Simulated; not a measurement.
# Ir (Fm-3m) as a conductor: channels at the Fermi level, part 4 of 4

Wanted: the ballistic conductance of Ir (Fm-3m) along low-index directions, as a figure of merit for narrow wires.

unnamed code; plane-wave DFT, PBE, PAW files; ballistic transport by layer matching (Landauer), zero bias.

So far. Step 5 (Current along the normal of (111)): The ballistic conductance of the lead is 1.9e15 S/m², 7.7 % under the 2.1e15 S/m² of the last finished run.

### Step 10. Transmission mesh of span 40 Å

This rung of the mesh ladder takes 18×18 points.

Contents of input.yaml:

```yaml
crystal:
  lattice:
    - [2.7090675001, 0.0, 0.0]
    - [-1.35453375, 2.3461212756, 0.0]
    - [0.0, 0.0, 6.635833054]
  atoms:
    - { symbol: Ir, position: [0.0, 0.0, 0.0] }
    - { symbol: Ir, position: [0.3333333333, 0.6666666667, 0.3333333333] }
    - { symbol: Ir, position: [0.6666666667, 0.3333333333, 0.6666666667] }
hamiltonian:
  xc: pbe
scf:
  occupations: { method: fermi_dirac, width: 0.05 }
kpoints:
  mp_grid: { grid: [17, 17, 6] }
output:
  transmission:
    leads: [[0, 0]]
    kmesh: [18, 18]
    e_range: [-0.27, 0.27]
    de: 0.036
```

Started as:

```bash
$ dft run input.yaml --threads 2 --pin off --max-ram 4096MiB --backend cpu --events-out ev --progress --plain --runs-dir out
```

Numbers of over 12 decimals in the logs are rounded to 6 here.

What it wrote:

```text
[...]
Crystal: 3 atoms, lattice volume = 42.176 Å³
Basis set: ecut = 420 eV, 845 PW (Γ)
Bands: 31, of which v1, the nominal top of the filled ones, is band 26 counted from 1 (25 counted from 0)
Symmetry: 36 space group operations
[...]
k-points: 180 of 1734
[...]
SCF iter   1: F=—  HF=-35805.892626 eV  |F-HF|=—  |Δ(HF+E_count)|=         —  Δρ=4.28e-3  dr2=1.40e-3  ethr=1.77e-3  ⟨swp⟩=5.4  Hψ=19011  notcnv=0
[...]
SCF iter   6: F=-35805.897216 eV  HF=-35805.897216 eV  |F-HF|=5.82e-11  |Δ(HF+E_count)|=   2.84e-9  Δρ=1.48e-6  dr2=3.45e-10  ethr=2.24e-11  ⟨swp⟩=1.2  Hψ=15957  notcnv=0
SCF 1 converged in 6 iterations: F = -35805.897216 eV  dr2 = 3.45e-10
[...]
transmission: 48 of 444 steps passed
transmission: 96 of 444 steps passed
[...]
transmission: 444 of 444 steps passed
SCF converged after 6 iterations
Free energy (F): -35805.897216 eV
[...]
Internal energy: -35805.878569 eV  (E = F + TS)
E sigma→0 (E₀):  -35805.887892 eV
Entropy (-TS):   -0.018646 eV (-6.215 meV/atom)
Fermi energy:    25.986594 eV
[...]
--- Band table (eV; the first three rows and the last of 180) ---
  k-point 0: bands = [... 22 lower, 22.4861, 22.4861, 24.8230, 24.8230, 25.7972, 25.7972, 25.7972, 25.7972, ... 1 higher]
  k-point 1: bands = [... 22 lower, 22.4939, 23.6039, 24.7823, 24.7823, 25.2310, 25.2310, 26.3657, 26.3657, ... 1 higher]
  k-point 2: bands = [... 22 lower, 22.5771, 24.6932, 24.6932, 24.7236, 24.8175, 24.8175, 26.7894, 26.7894, ... 1 higher]
  k-point 179: bands = [... 22 lower, 24.2636, 24.2636, 26.5929, 26.7557, 26.7557, 32.1390, 32.3259, 32.3259, ... 1 higher]
--- Transmission ---
  basis      : 55 plane waves across, 12 finite elements along
  points     : 37, standing for a mesh of 18 x 18
[...]
crystal 0  : Ir3, at the sites [0, 0], period 6.6358 Å: whole cells are its period
[...]
filled         : 58.2 meV under the level at which it is neutral
    channels       : 1.524691e0 a spin
[...]
slowest decay  : 0.0329 /Å at (0.3889, 0.2222)
```

Run time: 36 s. Hardware: 2 threads of Arm Neoverse V1, shared host; peak memory 0.41 GiB.

The run finished with changed settings (output.transmission.kmesh = [18, 18]); it serves as a test.

### Step 11. Transmission mesh of span 160 Å

This rung of the mesh ladder takes 70×70 points.

Changes to input.yaml since step 10:

```diff
@@ -18,3 +18,3 @@
     leads: [[0, 0]]
-    kmesh: [18, 18]
+    kmesh: [70, 70]
     e_range: [-0.27, 0.27]
```

What it wrote:

```text
Engine: dft, aarch64-unknown-linux-gnu
Pseudopotentials: kind: paw
Pseudopotential: Ir, paw, valence charge 17, recommended cutoff 420 eV (normal), Ir.paw
Functional definition: PBE
  parameter kappa = 0.804
  parameter beta = 0.066725
  exchange = pbe_x(kappa = kappa, mu = beta*pi^2/3)
  correlation = pbe_c(beta = beta)
Crystal: 3 atoms, lattice volume = 42.176 Å³
Basis set: ecut = 420 eV, 845 PW (Γ)
Bands: 31, of which v1, the nominal top of the filled ones, is band 26 counted from 1 (25 counted from 0)
Symmetry: 36 space group operations
Space group: Fm-3m (ITA 225), of the structure as read, at distance tolerance 3.5e-5 Å
k-points: 180 of 1734
Non-local potential: Ir, projectors of the file, l = 0: 3, l = 1: 2, l = 2: 2, l = 3: 1
PAW form: soft (Blöchl's): semilocal exchange-correlation on the pseudo side does not see the compensation charge
PAW one-centre angular grid: Ir, 590 points (default); XC on 64 Gauss nodes
Initial density: superposition of atomic densities (neutral atoms: chi_scale 0, normalization atom), corrected by the library's trained network
Initial wavefunctions: pseudopotential atomic-orbital guess
Functional: x = pbe(κ = 0.804, μ = 0.219515), c = pbe(β = 0.066725)
SCF iter   1: F=—  HF=-35805.892626 eV  |F-HF|=—  |Δ(HF+E_count)|=         —  Δρ=4.28e-3  dr2=1.40e-3  ethr=1.77e-3  ⟨swp⟩=5.4  Hψ=19011  notcnv=0
preconditioner: auto → Kerker (q_TF=auto, 2.816 Å⁻¹)  [metal: Δε(μ)=0.023 eV  Ē_g=7.561 eV  σ=0.050 eV  W_gap=0.12  n_scr=10 (ndim 8)  ℏωp=29.7 eV  f_vac=0.000  D(μ)=2.16/eV (n_scr^D=24)]
SCF iter   2: F=—  HF=-35805.896272 eV  |F-HF|=—  |Δ(HF+E_count)|=   3.65e-3  Δρ=2.43e-3  dr2=4.79e-4  ethr=2.75e-6  ⟨swp⟩=3.0  Hψ=13565  notcnv=0
SCF iter   3: F=—  HF=-35805.897223 eV  |F-HF|=—  |Δ(HF+E_count)|=   9.51e-4  Δρ=1.75e-4  dr2=5.23e-6  ethr=9.38e-7  ⟨swp⟩=2.0  Hψ=7902  notcnv=0
SCF iter   4: F=—  HF=-35805.897215 eV  |F-HF|=—  |Δ(HF+E_count)|=   7.87e-6  Δρ=5.40e-5  dr2=5.71e-7  ethr=1.03e-8  ⟨swp⟩=2.3  Hψ=8210  notcnv=0
iter 5 did not close the SCF: its close was put off for the readings that it lacked (scf_convergence_deferred on its scf_iter line)
SCF iter   5: F=-35805.897216 eV  HF=-35805.897216 eV  |F-HF|=1.46e-9  |Δ(HF+E_count)|=   1.03e-7  Δρ=7.40e-6  dr2=1.14e-8  ethr=1.12e-9  ⟨swp⟩=2.0  Hψ=7586  notcnv=0
SCF iter   6: F=-35805.897216 eV  HF=-35805.897216 eV  |F-HF|=5.82e-11  |Δ(HF+E_count)|=   2.84e-9  Δρ=1.48e-6  dr2=3.45e-10  ethr=2.24e-11  ⟨swp⟩=1.2  Hψ=15957  notcnv=0
SCF 1 converged in 6 iterations: F = -35805.897216 eV  dr2 = 3.45e-10
[...]
transmission: 540 of 5328 steps passed
transmission: 1068 of 5328 steps passed
transmission: 1608 of 5328 steps passed
transmission: 2136 of 5328 steps passed
WARN: the run was ended behind the SCF: a stop after 2460 completed steps of the transmission. The result of record stands; what else was asked for is given out only as far as it was finished by then, or is formed of that. The run will not end as completed
SCF converged after 6 iterations
Free energy (F): -35805.897216 eV
Harris-Foulkes:  -35805.897216 eV  (|F-HF|=5.82e-11)
Internal energy: -35805.878569 eV  (E = F + TS)
E sigma→0 (E₀):  -35805.887892 eV
Entropy (-TS):   -0.018646 eV (-6.215 meV/atom)
Fermi energy:    25.986594 eV
--- Per-component energies (eV) ---
  E_band       = -238.379482
  E_kinetic    = 1871.449025
  E_local      = -3168.999827  (includes V_loc(G=0)·N_el)
  E_nonlocal   = 217.820153
  E_hartree    = 1219.527470
  E_xc         = -805.114546
  E_vxc        = -901.943540  (∫ρ·V_xc dr)
  E_paw        = -27670.358877  (= ΣΔE_a)
  E_vpaw       = -695.760575  (= ΣTr[D̂ρ^β])
  E_aug_tail   = 0.000159  (compensation charges beyond the density's cutoff)
  E_ewald      = -7470.202126
  E_smearing   = -0.018646  (= −TS)
  E_closure    = 0.000000  (closes the sum)
  Σ components = -35805.897216   (vs F -35805.897216, Δ=0.00e0)
--- Band table (eV; the first three rows and the last of 180) ---
  k-point 0: bands = [... 22 lower, 22.4861, 22.4861, 24.8230, 24.8230, 25.7972, 25.7972, 25.7972, 25.7972, ... 1 higher]
  k-point 1: bands = [... 22 lower, 22.4939, 23.6039, 24.7823, 24.7823, 25.2310, 25.2310, 26.3657, 26.3657, ... 1 higher]
  k-point 2: bands = [... 22 lower, 22.5771, 24.6932, 24.6932, 24.7236, 24.8175, 24.8175, 26.7894, 26.7894, ... 1 higher]
  k-point 179: bands = [... 22 lower, 24.2636, 24.2636, 26.5929, 26.7557, 26.7557, 32.1390, 32.3259, 32.3259, ... 1 higher]
Error: SIGTERM received: cancelled by the caller after 2460 completed steps of the transmission, in an analysis behind the self-consistent cycle: that cycle's result was reported, and what else the deck asks for behind it is given out only as far as it was finished by then, or is formed of that: a resume of the run directory makes the rest
```

Elapsed: 3.2 min, on 2 threads; peak memory 0.41 GiB.

The run was cut off at the time limit after its SCF cycle had converged; no result of it is taken.

The program's message: “Error: SIGTERM received: cancelled by the caller after 2460 completed steps of the transmission, in an analysis behind the self-consistent cycle: that cycle's result was reported, and what else the de …”

### Step 12. Conductance against the mesh

This step: plane-wave DFT, PBE, PAW files; ballistic transport by layer matching (Landauer), zero bias; conductance against the mesh across the current.

Table of ballistic conductance of the lead by span of the mesh:

```
span of the mesh (Å)  ballistic conductance of the lead (S/m²)
                20.0                                    1.8e15
                40.0                                    1.8e15
                90.0                                    1.9e15
```

### Step 13. Results

```json
{"Sharvin conductance along the normal of (100)": "2.1e15 S/m²", "Sharvin conductance along the normal of (110)": "2.1e15 S/m²", "Sharvin conductance along the normal of (111)": "1.9e15 S/m²", "DOS at the Fermi level per atom": "0.888 states/eV an atom", "r.m.s. Fermi speed": "8.4e5 m/s", "resistivity × relaxation time": "4.2e-22 Ω m s"}
```

What this shows: Ir (Fm-3m) conducts ballistically at 1.9 to 2.1×10¹⁵ S/m², above copper's free-electron value, G0 k_F²/4π = 1.14×10¹⁵ S/m² for k_F = 1.36 Å⁻¹. The mean over these directions is 2.0×10¹⁵ S/m²; for a spherical Fermi surface 3/(4 G/A) would give ρλ = 3.8×10⁻¹⁶ Ω m², and narrow wires want a small ρλ. The best direction conducts 8.5 % more than the worst; with an error estimate of up to 4.5 % on each value, that isn't resolved. This Fermi surface has several sheets, so the spherical formula is a guide alone. Not obtained: the (210), (211) direction, whose run ended before the conductance. With the measured resistivity, 4.7 µΩ cm at 273 K (CRC Handbook of Chemistry and Physics, 84th ed., 2003, Electrical Resistivity of Pure Metals), ρτ gives a relaxation time of 9.0 fs and a mean free path near 7.5 nm. A ballistic conductance counts channels; it says nothing of how often electrons scatter. Spin-orbit coupling is left out, which matters for Ir.

[Logs are printed without paths, hosts, clocks, repeated set-up lines and the standing remarks that a program may print on its own settings, such as how far it seeks lower states.]

[Hosts, paths, dates, database ids (printed as entryN), source tags and the programs' standing remarks are cut or masked in the printed files.]
